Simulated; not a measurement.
# Magnetic state of YCo3B2 from several starts

A self-consistent run ends on one state, which hangs on the start. Several orders of YCo3B2 are therefore started and their energies compared.

Program: an electronic-structure code. Level of theory: PBE; plane-wave spin-polarised DFT, collinear, default PAW files, self-consistent single point. Results are calculated unless marked as measured.

## 1. The starting structure

It takes space group P6/mmm (No. 191, hexagonal). Conventional cell: a = 5.033 Å, b = 5.033 Å, c = 3.038 Å, α = 90.00°, β = 90.00°, γ = 120.00°. Nearest to Y lie 6 B at 2.91 Å and 12 Co at 2.94 Å and 2 Y at 3.04 Å. Nearest to Co lie 4 B at 2.10 Å and 4 Co at 2.52 Å and 4 Y at 2.94 Å. Nearest to B lie 6 Co at 2.10 Å and 3 B at 2.91 Å and 3 Y at 2.91 Å. Farther neighbours are not listed.

Coordinates:

```cif
data_structure
_symmetry_space_group_name_H-M 'P 1'
_symmetry_Int_Tables_number 1
_cell_length_a 5.0330
_cell_length_b 5.0330
_cell_length_c 3.0380
_cell_angle_alpha 90.000
_cell_angle_beta 90.000
_cell_angle_gamma 120.000
_cell_volume 66.65
loop_
_atom_site_label
_atom_site_type_symbol
_atom_site_fract_x
_atom_site_fract_y
_atom_site_fract_z
_atom_site_occupancy
Y1 Y 0.00000 0.00000 0.00000 1
Co2 Co 0.50000 0.00000 0.50000 1
Co3 Co 0.50000 0.50000 0.50000 1
Co4 Co 0.00000 0.50000 0.50000 1
B5 B 0.33333 0.66667 0.00000 1
B6 B 0.66667 0.33333 0.00000 1
```

## 2. Order 1, typed as ferro +++

The density is converged from the given moments; the state reached depends on that start.

All moments start parallel, the simplest order.

The input, input.yaml:

```yaml
crystal:
  lattice:
    - [5.033, 0.0, 0.0]
    - [-2.5165, 4.3587058572, 0.0]
    - [0.0, 0.0, 3.038]
  atoms:
    - { symbol: "Y", position: [0.0, 0.0, 0.0] }
    - { symbol: Co, position: [0.5, 0.0, 0.5], spin: 2.0 }
    - { symbol: Co, position: [0.5, 0.5, 0.5], spin: 2.0 }
    - { symbol: Co, position: [0.0, 0.5, 0.5], spin: 2.0 }
    - { symbol: B, position: [0.3333333333, 0.6666666667, 0.0] }
    - { symbol: B, position: [0.6666666667, 0.3333333333, 0.0] }
magnetization:
  spin_polarized: true
kpoints:
  mp_grid: { grid: [8, 8, 11] }
hamiltonian:
  xc: pbe
scf:
  occupations: { method: fermi_dirac, width: 0.15 }
checkpoint:
  write: ground.run
  compress: false
  write_wavefunctions: false
  write_every: 100000
```

Command:

```sh
> dft run input.yaml --threads 8 --pin off --max-ram 15360MiB --backend cpu --events-out ev --progress --plain --runs-dir out
```

Numbers of over 12 decimals in the logs are rounded to 6 here.

Log:

```text
band count auto-derived: 46 (N_el = 68.0; filled up to band 34; 45 by the electrons, moments and atoms)
Engine: dft, aarch64-unknown-linux-gnu
Pseudopotentials: kind: paw
Pseudopotential: Y, paw, valence charge 11, recommended cutoff 420 eV (normal), Y.paw
Pseudopotential: Co, paw, valence charge 17, recommended cutoff 420 eV (normal), Co.paw
Pseudopotential: B, paw, valence charge 3, recommended cutoff 420 eV (normal), B.paw
Functional definition: PBE
  parameter kappa = 0.804
  parameter beta = 0.066725
  exchange = pbe_x(kappa = kappa, mu = beta*pi^2/3)
  correlation = pbe_c(beta = beta)
Crystal: 6 atoms, lattice volume = 66.646 Å³
Basis set: ecut = 420 eV, 1301 PW (Γ)
Bands: 46, of which v1, the nominal top of the filled ones, is band 34 counted from 1 (33 counted from 0)
Symmetry: 24 space group operations
Space group: P6/mmm (ITA 191), of the structure as read, at distance tolerance 4.1e-5 Å
Magnetic group: BNS 191.233 (UNI 1463), of the structure as read, at distance tolerance 4.1e-5 Å
k-points: 60 of 704
Non-local potential: Y, projectors of the file, l = 0: 3, l = 1: 2, l = 2: 2, l = 3: 1
Non-local potential: Co, projectors of the file, l = 0: 3, l = 1: 2, l = 2: 3, l = 3: 1
Non-local potential: B, projectors of the file, l = 0: 2, l = 1: 2, l = 2: 1
PAW form: soft (Blöchl's): semilocal exchange-correlation on the pseudo side does not see the compensation charge
PAW one-centre angular grid: Y, 590 points (default); XC on 64 Gauss nodes
PAW one-centre angular grid: Co, 590 points (default); XC on 64 Gauss nodes
PAW one-centre angular grid: B, 110 points (default); XC on 64 Gauss nodes
Initial density: superposition of atomic densities (chi_scale 0.1, normalization cell, long waves kept (reshape's long-wave potential 0.00 eV rms))
Starting moments: Σ|m| = 6 μB on 3 of 6 sites
Initial wavefunctions: pseudopotential atomic-orbital guess
Functional: x = pbe(κ = 0.804, μ = 0.219515), c = pbe(β = 0.066725)
SCF iter   1: F=—  HF=-19547.598561 eV  |F-HF|=—  |Δ(HF+E_count)|=         —  Δρ=2.41e-1 (↑2.41e-1 ↓4.24e-2)  dr2=2.97e1  dr2_m=8.52e0  M=1.830 μB ∫|m|=2.414 μB  β_m=0.30  ethr=3.10e-3  ⟨swp⟩=5.6  Hψ=18372  notcnv=0  defer=12
Mixer restart at iter 1: flushing history
preconditioner: auto → Kerker (q_TF=auto, 2.737 Å⁻¹)  [metal: Δε(μ)=0.004 eV  Ē_g=9.915 eV  σ=0.150 eV  W_gap=0.01  n_scr=26 (ndim 8)  ℏωp=29.5 eV  f_vac=0.000  D(μ)=5.05/eV (n_scr^D=56)]
spin=Collinear: Kerker preconditioning applied to the charge; magnetization (m = ρ↑ − ρ↓) channel mixes plain (no charge-response kernel on spin).
SCF iter   2: F=—  HF=-19538.360381 eV  |F-HF|=—  |Δ(HF+E_count)|=    9.24e0  Δρ=9.94e-2 (↑9.94e-2 ↓8.75e-2)  dr2=7.08e-1  dr2_m=5.14e0  M=1.531 μB ∫|m|=2.123 μB  β_m=0.38  ethr=3.10e-3  ⟨swp⟩=3.0  Hψ=12506  notcnv=0  defer=123
SCF iter   3: F=—  HF=-19539.617697 eV  |F-HF|=—  |Δ(HF+E_count)|=    1.26e0  Δρ=7.80e-2 (↑5.99e-2 ↓7.80e-2)  dr2=2.26e-1  dr2_m=2.84e0  M=1.074 μB ∫|m|=1.589 μB  β_m=0.38  ethr=1.04e-3  ⟨swp⟩=2.0  Hψ=9640  notcnv=0  defer=155
SCF iter   4: F=—  HF=-19541.565349 eV  |F-HF|=—  |Δ(HF+E_count)|=    1.95e0  Δρ=5.93e-2 (↑1.86e-2 ↓5.93e-2)  dr2=1.09e0  dr2_m=8.96e-1  M=0.531 μB ∫|m|=0.873 μB  β_m=0.70  ethr=3.32e-4  ⟨swp⟩=2.0  Hψ=10883  notcnv=0  defer=156
SCF iter   5: F=—  HF=-19541.822132 eV  |F-HF|=—  |Δ(HF+E_count)|=   2.57e-1  Δρ=2.25e-2 (↑1.68e-2 ↓2.25e-2)  dr2=5.00e-1  dr2_m=6.91e-3  M=0.010 μB ∫|m|=0.043 μB  β_m=0.85  ethr=3.32e-4  ⟨swp⟩=2.8  Hψ=11891  notcnv=0  defer=176
SCF iter   6: F=—  HF=-19542.018593 eV  |F-HF|=—  |Δ(HF+E_count)|=   1.96e-1  Δρ=7.30e-3 (↑7.30e-3 ↓3.48e-3)  dr2=4.02e-2  dr2_m=2.92e-3  M=0.056 μB ∫|m|=0.111 μB  β_m=0.92  ethr=3.32e-4  ⟨swp⟩=2.0  Hψ=11817  notcnv=0  defer=177
SCF iter   7: F=—  HF=-19542.032923 eV  |F-HF|=—  |Δ(HF+E_count)|=   1.43e-2  Δρ=2.98e-3 (↑2.98e-3 ↓1.28e-3)  dr2=8.94e-3  dr2_m=5.53e-4  M=0.032 μB ∫|m|=0.060 μB  β_m=0.96  ethr=5.91e-5  ⟨swp⟩=2.1  Hψ=7260  notcnv=0  defer=177
SCF iter   8: F=—  HF=-19542.033721 eV  |F-HF|=—  |Δ(HF+E_count)|=   7.98e-4  Δρ=1.23e-3 (↑1.23e-3 ↓6.64e-4)  dr2=2.02e-3  dr2_m=6.25e-5  M=0.016 μB ∫|m|=0.029 μB  β_m=0.98  ethr=1.31e-5  ⟨swp⟩=1.5  Hψ=6047  notcnv=0  defer=177
SCF iter   9: F=—  HF=-19542.033699 eV  |F-HF|=—  |Δ(HF+E_count)|=   2.18e-5  Δρ=1.54e-4 (↑1.45e-4 ↓1.54e-4)  dr2=1.31e-6  dr2_m=1.31e-5  M=0.004 μB ∫|m|=0.007 μB  β_m=0.99  ethr=2.97e-6  ⟨swp⟩=2.2  Hψ=7316  notcnv=0  defer=177
SCF iter  10: F=—  HF=-19542.033703 eV  |F-HF|=—  |Δ(HF+E_count)|=   3.79e-6  Δρ=3.38e-5 (↑1.39e-5 ↓3.38e-5)  dr2=8.51e-7  dr2_m=1.17e-7  M=0.000 μB ∫|m|=0.001 μB  β_m=1.00  ethr=1.93e-9  ⟨swp⟩=2.7  Hψ=10318  notcnv=0  defer=177
SCF iter  11: F=—  HF=-19542.033703 eV  |F-HF|=—  |Δ(HF+E_count)|=   1.58e-7  Δρ=1.46e-5 (↑7.78e-6 ↓1.46e-5)  dr2=2.04e-7  dr2_m=8.98e-9  M=0.000 μB ∫|m|=0.000 μB  β_m=0.86  ethr=1.25e-9  ⟨swp⟩=1.6  Hψ=6348  notcnv=0  defer=177
SCF iter  12: F=—  HF=-19542.033703 eV  |F-HF|=—  |Δ(HF+E_count)|=   5.01e-8  Δρ=7.36e-6 (↑7.36e-6 ↓6.82e-6)  dr2=1.02e-7  dr2_m=8.64e-11  M=0.000 μB ∫|m|=0.000 μB  β_m=0.85  ethr=3.00e-10  ⟨swp⟩=2.5  Hψ=10220  notcnv=0  defer=177
SCF iter  13: F=—  HF=-19542.033703 eV  |F-HF|=—  |Δ(HF+E_count)|=   2.81e-9  Δρ=2.36e-6 (↑6.83e-7 ↓2.36e-6)  dr2=3.99e-9  dr2_m=6.70e-10  M=-0.000 μB ∫|m|=0.000 μB  β_m=0.92  ethr=1.50e-10  ⟨swp⟩=2.0  Hψ=6497  notcnv=0  defer=177
SCF iter  14: F=-19542.033703 eV  HF=-19542.033703 eV  |F-HF|=1.38e-10  |Δ(HF+E_count)|=  3.60e-10  Δρ=3.35e-7 (↑1.65e-7 ↓3.35e-7)  dr2=1.72e-10  dr2_m=1.06e-11  M=-0.000 μB ∫|m|=0.000 μB  ethr=5.87e-12  ⟨swp⟩=1.0  Hψ=13452  notcnv=0
SCF 1 converged in 14 iterations: F = -19542.033703 eV  dr2 = 1.72e-10
  greatest PAW one-centre occupation: 1.000 electrons in one spin orbital (limit 2), on the Co atom at site 3 (counted from 0), in its partial waves of l = 0
WARN: the starting moments were not kept: the SCF closed with an absolute magnetisation of 1.7e-5 μB, where they sum to 6 μB in size (3 sites). That is at most 0.1 of that sum. Measured as dr2_m measures the in/out step, that magnetisation stands 1.8e-10 eV from none, at or under the dr2_threshold of 1.0e-7 eV: it is no larger than a step whose dr2_m would equal this threshold. The system may hold no moment; this SCF [...]
SCF converged after 14 iterations
Magnetization: -0.0000 μB (34.0000 up, 34.0000 down)
Absolute magnetization: 0.0000 μB (∫|ρ↑−ρ↓|, with the PAW one-centre terms)
Spin contamination: 0.0000 ħ² per cell (⟨S²⟩ above its minimum at these occupations)
Per-site moments (μB) at R_I (Å): [(9.267313835306552e-7, 1.198644), (-4.604213780769991e-6, 0.867063), (-4.604213780069962e-6, 0.867063), (-4.604213780202954e-6, 0.867063), (3.1078090275679395e-7, 0.867063), (3.107809026651447e-7, 0.867063)]
Free energy (F): -19542.033703 eV
Harris-Foulkes:  -19542.033703 eV  (|F-HF|=1.38e-10)
Internal energy: -19541.752449 eV  (E = F + TS)
E sigma→0 (E₀):  -19541.893076 eV
Entropy (-TS):   -0.281254 eV (-46.876 meV/atom)
Fermi energy:    15.885384 eV
--- Per-component energies (eV) ---
  E_band       = -849.365565
  E_kinetic    = 1771.423208
  E_local      = -10834.606833  (includes V_loc(G=0)·N_el)
  E_nonlocal   = 1429.848993
  E_hartree    = 4601.431543
  E_xc         = -718.976082
  E_vxc        = -896.967029  (∫ρ·V_xc dr)
  E_paw        = -7525.765506  (= ΣΔE_a)
  E_vpaw       = -1521.928542  (= ΣTr[D̂ρ^β])
  E_aug_tail   = 0.000202  (compensation charges beyond the density's cutoff)
  E_ewald      = -8265.107974
  E_smearing   = -0.281254  (= −TS)
  E_closure    = -0.000000  (closes the sum)
  Σ components = -19542.033703   (vs F -19542.033703, Δ=0.00e0)
```

Run time: 6.6 s. Hardware: 8 threads of Arm Neoverse V1, shared host; peak memory 0.67 GiB.

The site moment vanishes on all atoms.

The run ends non-magnetic by the rule used here (no moment over 0.15 μB; the largest is 0.000).

[end of part 1 of 2]

[Logs and program files are shortened in this print: banners, set-up blocks, solver, clock and traceback lines can be left out without a mark of their own.]

[Logs are printed without paths, hosts, clocks, repeated set-up lines and the standing remarks that a program may print on its own settings, such as how far it seeks lower states.]

[Hosts, paths, dates, database ids (printed as entryN), source tags and the programs' standing remarks are cut or masked in the printed files.]

[Where a cell is said to come from a database of computed structures, the database is the Materials Project.]
